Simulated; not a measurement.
## V_F-H in LiF (Fm-3m), charge 0

Wanted: the geometry of V_F-H at charge 0 in LiF (Fm-3m), and the states that it brings. We take a cell of 54 host atoms with 1 F taken out and 1 H put in.

Method: plane-wave PAW DFT, PBEsol; relaxation and single points of a defect supercell.

## Step 1: The starting structure

The cell holds 54 atoms: 27 Li, 26 F and 1 H. Its edges and angles: a = 8.499 Å, b = 8.499 Å, c = 8.499 Å, α = 60.0°, β = 60.0°, γ = 60.0°. It derives from LiF (space group Fm-3m). Nearest the centre at fractional (0.500, 0.500, 0.500): H54 at 0.34 Å, Li28 at 2.00 Å, Li34 at 2.00 Å, Li32 at 2.00 Å, Li44 at 2.00 Å, Li46 at 2.00 Å, Li50 at 2.00 Å, F12 at 2.83 Å.

The host's dielectric constants go in as inputs: 2.09 for the electrons alone, 9.46 with the ions, from a response run on this crystal (DFPT, PBEsol) at that run's own cell.

The cell's shortest repeat is 8.5 Å.

## Step 2: Geometry, PBEsol

Random displacements of about 0.05 Å break the site symmetry at the start, so that the relaxation can reach a distorted minimum if there is one. Forces are taken at one point at (¼, ¼, ¼).

File q0.relax/input.yaml:

```yaml
crystal:
  lattice:
    - [0.0, 6.00988155, 6.00988155]
    - [6.00988155, 0.0, 6.00988155]
    - [6.00988155, 6.00988155, 0.0]
  atoms:
    - { symbol: Li, position: [0.0, 0.0, 0.0] }
    - { symbol: F, position: [0.16666667, 0.16666667, 0.16666667] }
    - { symbol: Li, position: [0.0, 0.0, 0.33333333] }
    - { symbol: F, position: [0.16666667, 0.16666667, 0.5] }
    - { symbol: Li, position: [0.0, 0.0, 0.66666667] }
    - { symbol: F, position: [0.16666667, 0.16666667, 0.83333333] }
    - { symbol: Li, position: [0.0, 0.33333333, 0.0] }
    - { symbol: F, position: [0.16666667, 0.5, 0.16666667] }
    - { symbol: Li, position: [0.0, 0.33333333, 0.33333333] }
    - { symbol: F, position: [0.16666667, 0.5, 0.5] }
    - { symbol: Li, position: [0.0, 0.33333333, 0.66666667] }
    - { symbol: F, position: [0.16666667, 0.5, 0.83333333] }
    - { symbol: Li, position: [0.0, 0.66666667, 0.0] }
    - { symbol: F, position: [0.16666667, 0.83333333, 0.16666667] }
    - { symbol: Li, position: [0.0, 0.66666667, 0.33333333] }
    - { symbol: F, position: [0.16666667, 0.83333333, 0.5] }
    - { symbol: Li, position: [0.0, 0.66666667, 0.66666667] }
    - { symbol: F, position: [0.16666667, 0.83333333, 0.83333333] }
    - { symbol: Li, position: [0.33333333, 0.0, 0.0] }
    - { symbol: F, position: [0.5, 0.16666667, 0.16666667] }
    - { symbol: Li, position: [0.33333333, 0.0, 0.33333333] }
    - { symbol: F, position: [0.5, 0.16666667, 0.5] }
    - { symbol: Li, position: [0.33333333, 0.0, 0.66666667] }
    - { symbol: F, position: [0.5, 0.16666667, 0.83333333] }
    - { symbol: Li, position: [0.33333333, 0.33333333, 0.0] }
    - { symbol: F, position: [0.5, 0.5, 0.16666667] }
    - { symbol: Li, position: [0.33333333, 0.33333333, 0.33333333] }
    - { symbol: Li, position: [0.33333333, 0.33333333, 0.66666667] }
    - { symbol: F, position: [0.5, 0.5, 0.83333333] }
    - { symbol: Li, position: [0.33333333, 0.66666667, 0.0] }
    - { symbol: F, position: [0.5, 0.83333333, 0.16666667] }
    - { symbol: Li, position: [0.33333333, 0.66666667, 0.33333333] }
    - { symbol: F, position: [0.5, 0.83333333, 0.5] }
    - { symbol: Li, position: [0.33333333, 0.66666667, 0.66666667] }
    - { symbol: F, position: [0.5, 0.83333333, 0.83333333] }
    - { symbol: Li, position: [0.66666667, 0.0, 0.0] }
    - { symbol: F, position: [0.83333333, 0.16666667, 0.16666667] }
    - { symbol: Li, position: [0.66666667, 0.0, 0.33333333] }
    - { symbol: F, position: [0.83333333, 0.16666667, 0.5] }
    - { symbol: Li, position: [0.66666667, 0.0, 0.66666667] }
    - { symbol: F, position: [0.83333333, 0.16666667, 0.83333333] }
    - { symbol: Li, position: [0.66666667, 0.33333333, 0.0] }
    - { symbol: F, position: [0.83333333, 0.5, 0.16666667] }
    - { symbol: Li, position: [0.66666667, 0.33333333, 0.33333333] }
    - { symbol: F, position: [0.83333333, 0.5, 0.5] }
    - { symbol: Li, position: [0.66666667, 0.33333333, 0.66666667] }
    - { symbol: F, position: [0.83333333, 0.5, 0.83333333] }
    - { symbol: Li, position: [0.66666667, 0.66666667, 0.0] }
    - { symbol: F, position: [0.83333333, 0.83333333, 0.16666667] }
    - { symbol: Li, position: [0.66666667, 0.66666667, 0.33333333] }
    - { symbol: F, position: [0.83333333, 0.83333333, 0.5] }
    - { symbol: Li, position: [0.66666667, 0.66666667, 0.66666667] }
    - { symbol: F, position: [0.83333333, 0.83333333, 0.83333333] }
    - { symbol: H, position: [0.527894, 0.472106, 0.527894] }
  host:
    repeats: [3, 3, 3]
    atoms:
      - { symbol: Li, position: [0.0, 0.0, 0.0] }
      - { symbol: F, position: [0.5, 0.5, 0.5] }
basis:
  ecutwfc: 420
  xc_grid: 2
hamiltonian:
  xc: pbesol
  pseudopotentials: { kind: paw, paw: { folder: soft_1 }, xc_functional: pbe }
kpoints:
  mp_grid: { grid: [1, 1, 1], shift: [0.25, 0.25, 0.25] }
scf:
  occupations: { method: fixed }
  max_iter: 100
output:
  forces: true
  charged_corrections:
    epsilon: 2.09
    static_epsilon: 9.46
    defect_position: [0.5, 0.5, 0.5]
relax:
  f_tol: 0.02
  max_steps: 80
  random_displacement: { amplitude: 0.05, seed: 2976 }
checkpoint:
  write: "../q0.relax.run"
  compress: false
  write_wavefunctions: true
  write_every: 100000
```

Run with:

```bash
dft run input.yaml --threads 4 --pin off --max-ram 7536MiB --backend cpu --events-out ev --progress --plain --runs-dir out
```

Numbers of over 12 decimals in the logs are rounded to 6 here.

The program printed:

```text
[... repeated set-up lines and file paths are left out, and long positions are rounded to six places ...]
Engine: dft, aarch64-unknown-linux-gnu
Pseudopotentials: kind: paw
Pseudopotential: Li, paw, valence charge 3, recommended cutoff 420 eV (normal), soft_1/Li.paw
Pseudopotential: F, paw, valence charge 7, recommended cutoff 420 eV (normal), soft_1/F.paw
Pseudopotential: H, paw, valence charge 1, recommended cutoff 420 eV (normal), soft_1/H.paw
Functional definition: PBEsol
  exchange = pbesol_x
  correlation = pbesol_c
Crystal: 54 atoms, lattice volume = 434.138 Å³
Basis set: ecut = 420 eV, 8441 PW (Γ), exchange–correlation on 120×120×120 points (8 copies of the dense FFT grid, shifted against one another)
Bands: 186, of which v1, the nominal top of the filled ones, is band 132 counted from 1 (131 counted from 0)
Symmetry: 1 space group operations
k-points: 1
Non-local potential: Li, projectors of the file, l = 0: 3, l = 1: 2, l = 2: 1
Non-local potential: F, projectors of the file, l = 0: 2, l = 1: 2, l = 2: 1
Non-local potential: H, projectors of the file, l = 0: 2, l = 1: 1
PAW form: soft (Blöchl's): semilocal exchange-correlation on the pseudo side does not see the compensation charge
PAW frozen core: F, regenerated for the run's functional, and the local potential with it (the file was generated under x = pbe(κ = 0.804, μ = 0.219515), c = pbe(β = 0.066725))
PAW one-centre angular grid: Li, 110 points (default); XC on 64 Gauss nodes
PAW one-centre angular grid: F, 110 points (default); XC on 64 Gauss nodes
PAW one-centre angular grid: H, 110 points (default); XC on 64 Gauss nodes
Initial density: superposition of atomic densities (chi_scale 0.1, normalization cell, long waves kept (reshape's long-wave potential 0.38 eV rms))
Initial wavefunctions: pseudopotential atomic-orbital guess
Functional: x = pbesol(κ = 0.804, μ = 0.123457), c = pbesol(β = 0.046)
SCF iter   1: F=—  HF=-26389.221083 eV  |F-HF|=—  |Δ(HF+E_count)|=         —  Δρ=6.93e-2  dr2=1.48e1  ethr=3.10e-3  ⟨swp⟩=4.0  Hψ=562  notcnv=0  defer=50
preconditioner: auto → Resta (q_TF=auto, 2.511 Å⁻¹)  ε∞=2.8  [insulator: Δε(μ)=7.515 eV  Ē_g=19.318 eV  n_scr=112 (ndim 8)  ℏωp=25.8 eV  f_vac=0.000  ε∞_Penn≈2.8]
SCF iter   2: F=—  HF=-26388.896644 eV  |F-HF|=—  |Δ(HF+E_count)|=   3.24e-1  Δρ=3.55e-2  dr2=3.68e0  ethr=3.10e-3  ⟨swp⟩=2.0  Hψ=253  notcnv=0  defer=50
SCF iter   3: F=—  HF=-26389.281964 eV  |F-HF|=—  |Δ(HF+E_count)|=   3.85e-1  Δρ=1.39e-2  dr2=6.25e-1  ethr=1.40e-3  ⟨swp⟩=3.0  Hψ=302  notcnv=0  defer=50
SCF iter   4: F=—  HF=-26389.245820 eV  |F-HF|=—  |Δ(HF+E_count)|=   3.61e-2  Δρ=2.69e-3  dr2=2.01e-2  ethr=2.37e-4  ⟨swp⟩=2.0  Hψ=242  notcnv=0  defer=51
SCF iter   5: F=—  HF=-26389.258505 eV  |F-HF|=—  |Δ(HF+E_count)|=   1.27e-2  Δρ=8.04e-4  dr2=1.63e-3  ethr=7.63e-6  ⟨swp⟩=2.0  Hψ=271  notcnv=0  defer=52
SCF iter   6: F=—  HF=-26389.258604 eV  |F-HF|=—  |Δ(HF+E_count)|=   9.88e-5  Δρ=2.69e-4  dr2=2.03e-4  ethr=6.17e-7  ⟨swp⟩=2.0  Hψ=241  notcnv=0  defer=52
SCF iter   7: F=—  HF=-26389.258606 eV  |F-HF|=—  |Δ(HF+E_count)|=   1.49e-6  Δρ=4.87e-5  dr2=1.12e-5  ethr=7.70e-8  ⟨swp⟩=2.0  Hψ=217  notcnv=0  defer=52
SCF iter   8: F=-26389.258610 eV  HF=-26389.258611 eV  |F-HF|=1.51e-7  |Δ(HF+E_count)|=   4.80e-6  Δρ=1.57e-5  dr2=9.87e-7  ethr=3.79e-9  ⟨swp⟩=3.0  Hψ=454  notcnv=0
SCF 1 converged in 8 iterations: F = -26389.258610 eV  dr2 = 9.87e-7
  greatest PAW one-centre occupation: 1.000 electrons in one spin orbital (limit 2), on the Li atom at site 45 (counted from 0), in its partial waves of l = 0
relax step   1: F+E_penalty+E_count = -26389.25861044 eV  Δ(F+E_penalty+E_count) = +0.000e0 eV  max|allowed force component| = 1.402e0 eV/Å  Δτ_max = 0.0000 Å  (8 SCF iters, dr2 threshold 1.00e-5 eV, accepted)
[... the SCF cycles and remarks between the steps are left out from here to the last step ...]
relax step   2: F+E_penalty+E_count = -26389.57745440 eV  Δ(F+E_penalty+E_count) = -3.188e-1 eV  max|allowed force component| = 4.488e-1 eV/Å  Δτ_max = 0.1981 Å  (5 SCF iters, dr2 threshold 1.00e-4 eV, accepted)
relax step   3: F+E_penalty+E_count = -26389.75318983 eV  Δ(F+E_penalty+E_count) = -1.757e-1 eV  max|allowed force component| = 3.338e-2 eV/Å  Δτ_max = 0.1135 Å  (5 SCF iters, dr2 threshold 1.26e-5 eV, accepted)
SCF iter   1: F=—  HF=-26389.753645 eV  |F-HF|=—  |Δ(HF+E_count)|=         —  Δρ=6.41e-4  dr2=1.04e-3  ethr=3.77e-6  ⟨swp⟩=5.0  Hψ=344  notcnv=0  defer=52
SCF iter   2: F=—  HF=-26389.753852 eV  |F-HF|=—  |Δ(HF+E_count)|=   2.07e-4  Δρ=3.41e-4  dr2=3.27e-4  ethr=3.93e-7  ⟨swp⟩=1.0  Hψ=194  notcnv=0  defer=52
SCF iter   3: F=—  HF=-26389.753930 eV  |F-HF|=—  |Δ(HF+E_count)|=   7.74e-5  Δρ=6.56e-5  dr2=1.11e-5  ethr=1.24e-7  ⟨swp⟩=2.0  Hψ=252  notcnv=0  defer=45
SCF iter   4: F=—  HF=-26389.754071 eV  |F-HF|=—  |Δ(HF+E_count)|=   1.41e-4  Δρ=2.17e-5  dr2=1.25e-6  ethr=4.22e-9  ⟨swp⟩=2.0  Hψ=239  notcnv=0  defer=45
SCF iter   5: F=-26389.754071 eV  HF=-26389.754071 eV  |F-HF|=1.75e-8  |Δ(HF+E_count)|=   5.66e-7  Δρ=4.86e-6  dr2=6.57e-8  ethr=3.79e-11  ⟨swp⟩=2.0  Hψ=574  notcnv=0
SCF 4 converged in 5 iterations: F = -26389.754071 eV  dr2 = 6.57e-8
relax step   4: F+E_penalty+E_count = -26389.75407134 eV  Δ(F+E_penalty+E_count) = -8.815e-4 eV  max|allowed force component| = 2.332e-3 eV/Å  Δτ_max = 0.0075 Å  (5 SCF iters, accepted)
NSCF: frozen V_eff on 1 k-points
the band table was solved once a step of the walk had ended and its energy, with any forces and stress, was formed, with the checks that follow a solve (893 applications of the Hamiltonian). They found nothing against the state; [...]
SCF converged after 5 iterations
Free energy (F): -26389.754071 eV
Harris-Foulkes:  -26389.754071 eV  (|F-HF|=1.75e-8)
Internal energy: -26389.754071 eV  (E = F + TS)
E sigma→0 (E₀):  -26389.754071 eV
Fermi energy:    2.992290 eV
--- Per-component energies (eV) ---
  E_band       = -3136.742172
  E_kinetic    = 5637.981566
  E_local      = -17340.583865  (includes V_loc(G=0)·N_el)
  E_nonlocal   = 1753.172764
  E_hartree    = 6030.433500
  E_xc         = -2250.070267
  E_vxc        = -2906.963391  (∫ρ·V_xc dr)
  E_paw        = -5766.973142  (= ΣΔE_a)
  E_vpaw       = -2341.254042  (= ΣTr[D̂ρ^β])
  E_aug_tail   = 0.024954  (compensation charges beyond the density's cutoff)
  E_ewald      = -14454.843089
  E_core_change = 1.103509  (= ΣΔE_core)
  E_smearing   = -0.000000  (= −TS)
  E_closure    = 0.000000  (closes the sum)
  Σ components = -26389.754071   (vs F -26389.754071, Δ=0.00e0)
--- Forces (eV/Å), atoms counted from 1 ---
  atom   1  Li     0.00014230     0.00020880    -0.00007330
  atom   2  F     -0.00013448    -0.00030779     0.00025618
  [... 7 atoms left out ...]
  atom  10  F     -0.00050638     0.00019894     0.00040023
  [... 13 atoms left out ...]
  atom  24  F     -0.00011788    -0.00106478     0.00100060
  [... 3 atoms left out ...]
  atom  28  Li     0.00005350    -0.00022756    -0.00227817
  [... 2 atoms left out ...]
  atom  31  F     -0.00008713     0.00089889    -0.00039755
  atom  32  Li    -0.00007724    -0.00172583    -0.00008458
  [... 1 atom left out ...]
  atom  34  Li     0.00233293     0.00016289     0.00005260
  [... 9 atoms left out ...]
  atom  44  Li    -0.00200677    -0.00015061    -0.00022423
  [... 1 atom left out ...]
  atom  46  Li     0.00003931     0.00155069     0.00025456
  [... 3 atoms left out ...]
  atom  50  Li     0.00021240     0.00035329     0.00184560
  [... 3 atoms left out ...]
  atom  54  H     -0.00013376    -0.00062885     0.00009463
  max |Σ_I F_I| component: 3.41e-5 eV/Å
--- Band table (eV) ---
  k-point 0: bands = ["-39.3268", "-39.2981", "-39.2867", "-39.2866", [... 178 left out ...] "18.2764", "18.2765", "18.6554", "19.0225"]
--- Relaxed structure (4 steps of the walk, 4 accepted, 0 SCFs on fresh bases) ---
  F+E_penalty+E_count = -26389.75407134 eV   max|allowed force component| = 2.332e-3 eV/Å
  atoms:
    - { symbol: Li, position: [6.011704612495652e-5, -0.000343, 0.001436] }
    - { symbol: F, position: [0.166678, 0.166269, 0.168090] }
    [... 7 atoms left out ...]
    - { symbol: F, position: [0.166618, 0.499615, 0.501419] }
    [... 13 atoms left out ...]
    - { symbol: F, position: [0.500060, 0.166173, 0.834939] }
    [... 3 atoms left out ...]
    - { symbol: Li, position: [0.332587, 0.332157, 0.668761] }
    [... 2 atoms left out ...]
    - { symbol: F, position: [0.500050, 0.833107, 0.167998] }
    - { symbol: Li, position: [0.332563, 0.666969, 0.333958] }
    [... 1 atom left out ...]
    - { symbol: Li, position: [0.332762, 0.667131, 0.668931] }
    [... 9 atoms left out ...]
    - { symbol: Li, position: [0.667376, 0.332163, 0.333968] }
    [... 1 atom left out ...]
    - { symbol: Li, position: [0.667565, 0.332317, 0.668976] }
    [... 3 atoms left out ...]
    - { symbol: Li, position: [0.667557, 0.667144, 0.334133] }
    [... 3 atoms left out ...]
    - { symbol: H, position: [0.500077, 0.499626, 0.501487] }
```

The job ended after 24 s (4 threads of Arm Neoverse N1, shared host; peak memory 0.78 GiB; 84 s of CPU time).

Relaxation path:

| step | energy less that of the first step (eV) | largest force component (eV/Å) |
| --- | --- | --- |
| 1 | 0.0000 | 1.4022 |
| 2 | -0.3188 | 0.4488 |
| 3 | -0.4946 | 0.0334 |
| 4 | -0.4955 | 0.0023 |

The atoms that moved most (Å, from the sites as typed, ahead of the random displacement, the mean shift of all atoms taken out):

| atom | dx | dy | dz | length |
| --- | --- | --- | --- | --- |
| H54 | 0.000 | -0.329 | 0.000 | 0.329 |
| Li46 | 0.001 | 0.016 | 0.001 | 0.016 |
| Li50 | 0.001 | 0.007 | 0.010 | 0.012 |
| Li34 | 0.010 | 0.007 | 0.001 | 0.012 |
| Li44 | -0.010 | 0.005 | -0.001 | 0.011 |
| Li28 | -0.001 | 0.005 | -0.010 | 0.011 |
| Li48 | 0.002 | 0.008 | -0.001 | 0.008 |
| Li17 | -0.001 | 0.008 | 0.002 | 0.008 |

The largest force component ends at 0.0023 eV/Å, within the tolerance of 0.02 eV/Å. The energy fell by 0.50 eV, counted from the randomly displaced start.

The atoms nearest to the centre after the run:

| atom | distance (Å) |
| --- | --- |
| H54 | 0.012 |
| Li32 | 2.004 |
| Li44 | 2.007 |
| Li50 | 2.012 |
| Li28 | 2.015 |
| Li34 | 2.020 |
| Li46 | 2.023 |
| F26 | 2.823 |
| F31 | 2.826 |
| F43 | 2.828 |
| F10 | 2.829 |
| F22 | 2.831 |
| F16 | 2.832 |
| F39 | 2.836 |
| F33 | 2.838 |
| F45 | 2.840 |

Neighbours of the added atoms: H54: Li34 2.01, Li28 2.01, Li46 2.01 Å.

(Part 1 of 2 ends here.)

[Logs are printed without paths, hosts, clocks, repeated set-up lines and the standing remarks that a program may print on its own settings, such as how far it seeks lower states.]

[Hosts, paths, dates, database ids (printed as entryN), source tags and the programs' standing remarks are cut or masked in the printed files.]

[A defect's name tells the site on which it was built; relaxed atoms can leave that site.]

[For some hosts the program warned that the k-mesh of the response run may be too coarse for force constants and the static dielectric constant; such warnings are not shown here.]
